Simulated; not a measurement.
**The substitutional impurity C_N in AlN (P6_3mc) at charge −1**

How does the lattice of AlN (P6_3mc) respond to C_N at charge −1, and which states lie at the filling edge? The model is a cell of 128 host atoms with 1 N taken out and 1 C put in.

Program: an electronic-structure code. Level of theory: plane-wave PAW DFT, PBEsol; relaxation of all atoms of a supercell at fixed charge in a uniform background; PAW set soft_1. Results are calculated unless marked as measured.

### Step 1. Starting point

The cell holds 128 atoms: 64 Al, 63 N and 1 C. Cell: a = 14.686 Å, b = 14.686 Å, c = 11.753 Å, α = 125.1°, β = 125.1°, γ = 94.5°. It derives from AlN (space group P6_3mc). Nearest the centre at fractional (0.554, 0.637, 0.750): C121 at 0.00 Å, Al55 at 1.89 Å, Al102 at 1.89 Å, Al117 at 1.89 Å, Al51 at 1.90 Å, N109 at 3.07 Å, N32 at 3.07 Å, N112 at 3.07 Å. The cell carries charge −1.

The host's dielectric constants go in as inputs: (4.50, 4.50, 4.73) for the electrons alone, (8.20, 8.20, 9.74) with the ions, computed on the host (DFPT, PBEsol).

The cell's shortest repeat is 11.8 Å.

### Step 2. Relaxation, PBEsol

Each atom starts 0.04 Å or so off its site in a random direction: a symmetric start keeps its symmetry, and would miss off-centre moves and Jahn–Teller distortions. Forces are taken at one point at (¼, ¼, ¼). The cell holds 1 electron more than the neutral one, with a uniform background that keeps it neutral on the whole.

qm1.relax/input.yaml

```yaml
crystal:
  lattice:
    - [-4.67041106, 2.69646303, 4.9836768]
    - [4.67041106, -2.69646303, 4.9836768]
    - [1.55680365, 2.69646308, -4.9836768]
  atoms:
    - { symbol: Al, position: [0.416184, 0.08285, 0.0] }
    - { symbol: Al, position: [0.416184, 0.58285, 0.5] }
    - { symbol: Al, position: [0.916184, 0.08285, 0.5] }
    - { symbol: Al, position: [0.916184, 0.58285, 0.0] }
    - { symbol: Al, position: [0.33285, 0.166184, 0.5] }
    - { symbol: Al, position: [0.33285, 0.666184, 0.0] }
    - { symbol: Al, position: [0.83285, 0.166184, 0.0] }
    - { symbol: Al, position: [0.83285, 0.666184, 0.5] }
    - { symbol: "N", position: [0.10715, 0.273816, 0.5] }
    - { symbol: "N", position: [0.10715, 0.773816, 0.0] }
    - { symbol: "N", position: [0.60715, 0.273816, 0.0] }
    - { symbol: "N", position: [0.60715, 0.773816, 0.5] }
    - { symbol: "N", position: [0.023816, 0.35715, 0.0] }
    - { symbol: "N", position: [0.023816, 0.85715, 0.5] }
    - { symbol: "N", position: [0.523816, 0.35715, 0.5] }
    - { symbol: "N", position: [0.523816, 0.85715, 0.0] }
  supercell: [2, 2, 2]
  defects: [{ substitution: { at: 120, symbol: C } }]
total_charge: -1
basis:
  ecutwfc: 420
  xc_grid: 2
hamiltonian:
  xc: pbesol
  pseudopotentials: { kind: paw, paw: { folder: soft_1 }, xc_functional: pbe }
kpoints:
  mp_grid: { grid: [1, 1, 1], shift: [0.25, 0.25, 0.25] }
scf:
  occupations: { method: fixed }
  max_iter: 80
output:
  forces: true
  charged_corrections:
    epsilon: [4.5, 4.5, 4.73]
    static_epsilon: [8.2, 8.2, 9.74]
    defect_position: [0.553575, 0.636908, 0.75]
relax:
  f_tol: 0.015
  max_steps: 60
  random_displacement: { amplitude: 0.04, seed: 9108 }
checkpoint:
  write: "../qm1.relax.run"
  compress: false
  write_wavefunctions: true
  write_every: 100000
```

On the command line:

```sh
$ dft run input.yaml --threads 32 --pin off --max-ram 84787MiB --backend cuda --events-out ev --progress --plain --runs-dir out --max-vram 78GiB
```

Numbers of over 12 decimals in the logs are rounded to 6 here.

The program printed:

```text
[... repeated set-up lines and file paths are left out, and long positions are rounded to six places ...]
Engine: dft, aarch64-unknown-linux-gnu
Pseudopotentials: kind: paw
Pseudopotential: Al, paw, valence charge 3, recommended cutoff 420 eV (normal), soft_1/Al.paw
Pseudopotential: N, paw, valence charge 5, recommended cutoff 420 eV (normal), soft_1/N.paw
Pseudopotential: C, paw, valence charge 4, recommended cutoff 420 eV (normal), soft_1/C.paw
Functional definition: PBEsol
  exchange = pbesol_x
  correlation = pbesol_c
[...]
Crystal: 128 atoms, lattice volume = 1338.931 Å³
Basis set: ecut = 420 eV, 26161 PW (Γ), exchange–correlation on 200×200×160 points (8 copies of the dense FFT grid, shifted against one another)
Bands: 384, of which v1, the nominal top of the filled ones, is band 256 counted from 1 (255 counted from 0)
Symmetry: 1 space group operations
k-points: 1
Non-local potential: Al, projectors of the file, l = 0: 2, l = 1: 2, l = 2: 1
Non-local potential: N, projectors of the file, l = 0: 2, l = 1: 2, l = 2: 1
Non-local potential: C, projectors of the file, l = 0: 2, l = 1: 2, l = 2: 1
PAW form: soft (Blöchl's): semilocal exchange-correlation on the pseudo side does not see the compensation charge
PAW frozen core: Al, regenerated for the run's functional, and the local potential with it (the file was generated under x = pbe(κ = 0.804, μ = 0.219515), c = pbe(β = 0.066725))
PAW frozen core: N, regenerated for the run's functional, and the local potential with it (the file was generated under x = pbe(κ = 0.804, μ = 0.219515), c = pbe(β = 0.066725))
PAW frozen core: C, regenerated for the run's functional, and the local potential with it (the file was generated under x = pbe(κ = 0.804, μ = 0.219515), c = pbe(β = 0.066725))
PAW one-centre angular grid: Al, 110 points (default); XC on 64 Gauss nodes
PAW one-centre angular grid: N, 110 points (default); XC on 64 Gauss nodes
PAW one-centre angular grid: C, 110 points (default); XC on 64 Gauss nodes
Initial density: superposition of atomic densities (chi_scale 0.1, normalization cell, long waves kept (reshape's long-wave potential 0.17 eV rms))
Initial wavefunctions: pseudopotential atomic-orbital guess
[...]
Functional: x = pbesol(κ = 0.804, μ = 0.123457), c = pbesol(β = 0.046)
SCF iter   1: F=—  HF=-57922.406767 eV  |Δ(HF+E_count)|=         —  Δρ=1.29e-1  dr2=2.81e2  Hψ=1198
preconditioner: auto → Resta (q_TF=auto, 2.324 Å⁻¹)  ε∞=3.6  [insulator: Δε(μ)=6.199 eV  Ē_g=14.164 eV  n_scr=288 (ndim 8)  ℏωp=23.0 eV  f_vac=0.000  ε∞_Penn≈3.6]
SCF iter   2: F=—  HF=-57840.024024 eV  |Δ(HF+E_count)|=    8.24e1  Δρ=4.45e-2  dr2=1.65e1  Hψ=673
[...]
SCF iter   8: F=-57835.120459 eV  HF=-57835.120460 eV  |Δ(HF+E_count)|=   4.46e-5  Δρ=1.97e-5  dr2=4.98e-6  Hψ=1117
SCF 1 converged in 8 iterations: F = -57835.120459 eV  dr2 = 4.98e-6
  greatest PAW one-centre occupation: 0.790 electrons in one spin orbital (limit 2), on the N atom at site 29 (counted from 0), in its partial waves of l = 0
relax step   1: F+E_penalty+E_count = -57835.12045854 eV  Δ(F+E_penalty+E_count) = +0.000e0 eV  max|allowed force component| = 1.672e0 eV/Å  Δτ_max = 0.0000 Å  (8 SCF iters, dr2 threshold 5.63e-6 eV, accepted)
[... the SCF cycles and remarks between the steps are left out from here to the last step ...]
relax step   2: F+E_penalty+E_count = -57836.67407850 eV  Δ(F+E_penalty+E_count) = -1.554e0 eV  max|allowed force component| = 8.425e-1 eV/Å  Δτ_max = 0.0468 Å  (6 SCF iters, dr2 threshold 1.00e-4 eV, accepted)
relax step   3: F+E_penalty+E_count = -57837.34485086 eV  Δ(F+E_penalty+E_count) = -6.708e-1 eV  max|allowed force component| = 1.966e-1 eV/Å  Δτ_max = 0.0418 Å  (6 SCF iters, dr2 threshold 4.44e-5 eV, accepted)
relax step   4: F+E_penalty+E_count = -57837.34818266 eV  Δ(F+E_penalty+E_count) = -3.332e-3 eV  max|allowed force component| = 7.088e-2 eV/Å  Δτ_max = 0.0108 Å  (5 SCF iters, dr2 threshold 2.42e-6 eV, accepted)
relax step   5: F+E_penalty+E_count = -57837.34862753 eV  Δ(F+E_penalty+E_count) = -4.449e-4 eV  max|allowed force component| = 6.359e-3 eV/Å  Δτ_max = 0.0029 Å  (5 SCF iters, dr2 threshold 3.14e-7 eV, accepted)
[...]
iter 1 solved again at ethr=1.12e-11 eV; its pass at ethr=3.10e-3 eV (dr2=5.74e-8 eV) is discarded
SCF iter   1: F=—  HF=-57837.348527 eV  |Δ(HF+E_count)|=         —  Δρ=2.00e-6  dr2=5.77e-8  Hψ=1072
[...]
SCF iter   2: F=—  HF=-57837.348628 eV  |Δ(HF+E_count)|=   1.00e-4  Δρ=7.65e-7  dr2=9.95e-9  Hψ=900
SCF iter   3: F=-57837.348628 eV  HF=-57837.348628 eV  |Δ(HF+E_count)|=  6.04e-10  Δρ=4.44e-7  dr2=3.50e-9  Hψ=655
SCF 6 converged in 3 iterations: F = -57837.348628 eV  dr2 = 3.50e-9
relax step   6: F+E_penalty+E_count = -57837.34862756 eV  Δ(F+E_penalty+E_count) = -2.846e-8 eV  max|allowed force component| = 6.353e-3 eV/Å  Δτ_max = 0.0000 Å  (3 SCF iters, accepted)
[...]
NSCF: frozen V_eff on 1 k-points
the band table was solved once a step of the walk had ended and its energy, with any forces and stress, was formed, with the checks that follow a solve (2515 applications of the Hamiltonian). They found nothing against the state; [...]
SCF converged after 3 iterations
Free energy (F): -57837.348628 eV
Harris-Foulkes:  -57837.348628 eV  (|F-HF|=9.24e-10)
Internal energy: -57837.348628 eV  (E = F + TS)
E sigma→0 (E₀):  -57837.348628 eV
Fermi energy:    7.758155 eV
--- Per-component energies (eV) ---
  E_band       = 921.706053
  E_kinetic    = 9958.186078
  E_local      = -13307.818771  (includes V_loc(G=0)·N_el)
  E_nonlocal   = 2863.535915
  E_hartree    = 4876.982718
  E_xc         = -6270.453845
  E_vxc        = -6813.345648  (∫ρ·V_xc dr)
  E_paw        = -37118.052006  (= ΣΔE_a)
  E_vpaw       = -1532.870155  (= ΣTr[D̂ρ^β])
  E_aug_tail   = 0.053006  (compensation charges beyond the density's cutoff)
  E_ewald      = -18842.797949
  E_core_change = 3.016226  (= ΣΔE_core)
  E_smearing   = -0.000000  (= −TS)
  E_closure    = -0.000000  (closes the sum)
  E_deformation_potential = -17.153889  (in the stress; not in F)
  Σ components = -57837.348628   (vs F -57837.348628, Δ=0.00e0)
--- Forces (eV/Å), atoms counted from 1 ---
  atom   1  Al     0.00007164     0.00118493    -0.00062715
  atom   2  Al     0.00138670     0.00106710     0.00028792
  [... 4 atoms left out ...]
  [... 122 more lines of this table ...]
  max |Σ_I F_I| component: 3.44e-6 eV/Å
--- Charged-cell corrections in eV (Makov–Payne, q = -1.000 e, ε = [8.200, 8.200, 9.740]) ---
  F (periodic)     = -57837.348628  (uncorrected; the corrections below are reported, never added to it)
  E_corr1          = +0.216357  (monopole, q²α_M/2ε̄L, of the cell on which ε is isotropic)
  F Makov-Payne    = -57837.132271  (F + E_corr1; no measured alignment; for a localised charge, not one spread in a band: unchecked)
  no potential alignment in this run, which stands beside a crystal: run the host's input off dft write-host-input, and read the two finished runs by dft place-levels (neither reads a slab, a wire or a sheet, whose cell leaves a vacuum)
--- Band table (eV) ---
  k-point 0: bands = ["-7.9222", "-7.8412", "-7.5204", "-7.5107", "-7.4702", "-7.3480", "-7.0964", "-7.0659", "-6.8657", "-6.8534", [... rest cut ...]
--- Relaxed structure (6 steps of the walk, 6 accepted, 0 SCFs on fresh bases) ---
  F+E_penalty+E_count = -57837.34862756 eV   max|allowed force component| = 6.353e-3 eV/Å
  atoms:
    - { symbol: Al, position: [0.207708, 0.041550, -0.000522] }
    - { symbol: Al, position: [0.208111, 0.292297, 0.250364] }
    [... 4 atoms left out ...]
  [... 122 more lines of this table ...]
```

Run time: 5.5 s. Hardware: 1 × NVIDIA GB200 with 32 threads of Arm Neoverse V2, shared host; peak memory 1.6 GiB.

Relaxation path:

```
step  energy less that of the first step (eV)  largest force component (eV/Å)
   1                                   0.0000                          1.6721
   2                                  -1.5536                          0.8425
   3                                  -2.2244                          0.1966
   4                                  -2.2277                          0.0709
   5                                  -2.2282                          0.0064
   6                                  -2.2282                          0.0064
```

The atoms that moved most (Å, from the sites as typed, ahead of the random displacement, the mean shift of all atoms taken out):

```csv
atom,dx,dy,dz,length
Al114,0.000,0.000,-0.071,0.071
N127,-0.033,0.019,0.035,0.051
N125,-0.001,-0.035,0.030,0.046
N112,0.030,0.018,0.030,0.046
N94,-0.013,0.007,-0.032,0.035
C121,0.000,0.000,0.034,0.034
N12,-0.009,-0.033,-0.002,0.034
N108,0.024,0.024,-0.002,0.034
```

The largest force component ends at 0.0064 eV/Å, within the tolerance of 0.015 eV/Å. The energy fell by 2.23 eV, counted from the randomly displaced start.

Neighbours of C121 at the end:

```
 atom  distance (Å)
 Al55         1.889
Al102         1.889
Al117         1.891
 Al51         1.911
Al114         2.975
 N112         3.089
 N125         3.089
 N127         3.095
 N109         3.131
  N32         3.131
  N94         3.135
  N90         3.145
 N107         3.145
 N106         3.147
  N59         3.147
  N12         3.147
```

### Step 3. A series in k-points

qm1.kg/input.yaml

```yaml
crystal:
  checkpoint: "../qm1.relax.run"
  host: checkpoint
total_charge: -1
basis:
  ecutwfc: 420
  xc_grid: 2
hamiltonian:
  xc: hse06
  pseudopotentials: { kind: paw, paw: { folder: soft_1 } }
kpoints:
  mp_grid: { grid: [1, 1, 1] }
scf:
  occupations: { method: fixed }
  max_iter: 80
output:
  forces: true
  charged_corrections:
    epsilon: [4.5, 4.5, 4.73]
    static_epsilon: [8.2, 8.2, 9.74]
    defect_position: [0.553575, 0.636908, 0.75]
  eigenvalues: true
checkpoint:
  read: "../qm1.relax.run"
  write: "../qm1.kg.run"
  compress: false
  write_wavefunctions: false
  write_every: 100000
```

Single points on the same structure, on 1 × NVIDIA GB200 with 32 threads of Arm Neoverse V2, shared host:

| setting | threads | energy less the last (eV) | largest force (eV/Å) | SCF cycles | time | peak memory (GiB) |
| --- | --- | --- | --- | --- | --- | --- |
| 1x1x1 Gamma-centred | 32 | 0.9109 | 0.069 | 16 | 10 s | 2.1 |
| 1x1x1 shifted 0.25 0.25 0.25 | 32 | -0.3089 | 0.032 | 16 | 10 s | 3.3 |
| 2x2x2 Gamma-centred | 32 | 0.0012 | 0.049 | 16 | 35 s | 8.5 |
| 2x2x2 shifted 0.5 0.5 0.5 | 32 | 0.0000 | 0.049 | 16 | 28 s | 7.3 |

### Step 4. Results

| Property | Result |
| --- | --- |
| charge | −1 |
| total moment | none, the run has no spin polarisation |
| energy gained in the first finished relaxation of this state as set up | 2.23 eV, from the randomly displaced start |
| largest displacement from the ideal sites | 0.07 Å |
| neighbours of C121 | Al 1.89, Al 1.89, Al 1.89, Al 1.91, Al 2.97, N 3.09, N 3.09, N 3.10, N 3.13, N 3.13, N 3.14, N 3.15, N 3.15, N 3.15 Å |
| move of C121 off its site | 0.03 Å |

In words: At charge −1 the cell relaxes by 2.23 eV from its start (a figure that depends in part on that start) in its first finished relaxation; after the last one (PBEsol) atoms stand up to 0.07 Å from the ideal sites. The energy fell by 2.228 eV from the randomly displaced start; against the sites as typed, Al114 ends farthest off, by 0.07 Å, once the mean shift is taken out. The character of the states at the filling edge was not obtained, because no run with that analysis finished for this charge. Limits: one k-point off the zone centre stands for the whole zone; PBEsol makes the gap too small and tends to spread out bound carriers.

[Logs are printed without paths, hosts, clocks, repeated set-up lines and the standing remarks that a program may print on its own settings, such as how far it seeks lower states.]

[Hosts, paths, dates, database ids (printed as entryN), source tags and the programs' standing remarks are cut or masked in the printed files.]

[A defect's name tells the site on which it was built; relaxed atoms can leave that site.]

[For some hosts the program warned that the k-mesh of the response run may be too coarse for force constants and the static dielectric constant; such warnings are not shown here.]
